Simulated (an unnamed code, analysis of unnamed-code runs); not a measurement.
Computed results, one entry a study.

Li9S3N (Pm-3m):H_i (+1), local modes and isotope shifts. The cell holds 105 atoms: 72 Li, 24 S, 8 N and 1 H. Its edges and angles: a = 10.909 Å, b = 10.909 Å, c = 10.909 Å, α = 90.0°, β = 90.0°, γ = 90.0°. It derives from Li9S3N (space group Pm-3m). Nearest the centre at fractional (0.554, 0.554, 0.554): H105 at 0.94 Å, N104 at 1.02 Å, Li93 at 1.23 Å, Li44 at 2.02 Å, Li69 at 2.15 Å, Li87 at 2.16 Å, Li19 at 2.64 Å, Li27 at 2.64 Å. The cell carries charge +1. The calculation used plane-wave PAW DFT, PBEsol; finite-displacement force constants among the atoms nearest to a defect, the others at rest in the unnamed code, with cutoff 420 eV, 1×1×1 k-mesh, smearing width 0.01 eV, host energy dense -374.923 eV/atom, host miss at planned k 0.00580011 eV/atom, planned k 1x1x1 Gamma-centred, sites displaced 5, cell from the host's, relaxed in a run of its own. The atoms displaced is 5, the highest modes are 3173, 878, 876, 465 cm⁻¹ and the highest mode lies on are H105, share 0.93. It took 1 run, 3.4 min in all on 4 threads of Arm Neoverse V2, shared host (the runs of this entry). The highest mode among the displaced atoms lies at 3173 cm⁻¹, with a share of 0.93 on H105. More than 3 % above the host's highest zone-centre mode (586 cm⁻¹, from a linear-response run of the host's unit cell, which may be at another functional or a lower cutoff, so it is good to some per cent) lie 3173 cm⁻¹ (H105), 878 cm⁻¹ (H105), 876 cm⁻¹ (H105). A mode above the host's spectrum can't spread into the crystal, and holding atoms can only lower the highest mode, so that one is local unless the host has higher modes off the zone centre. The cell carries charge +1 in a uniform background. One k-point samples the zone, so gaps and level spacings can miss the band edges. The program's warnings: structure snapped to symmetry. Limits: harmonic modes at zero temperature, the far atoms held, one cell of 105 atoms sampled at the zone centre, and PBEsol's own bond lengths, which move frequencies by a few per cent.

[Hosts, paths, dates, database ids (printed as entryN), source tags and the programs' standing remarks are cut or masked in the printed files.]
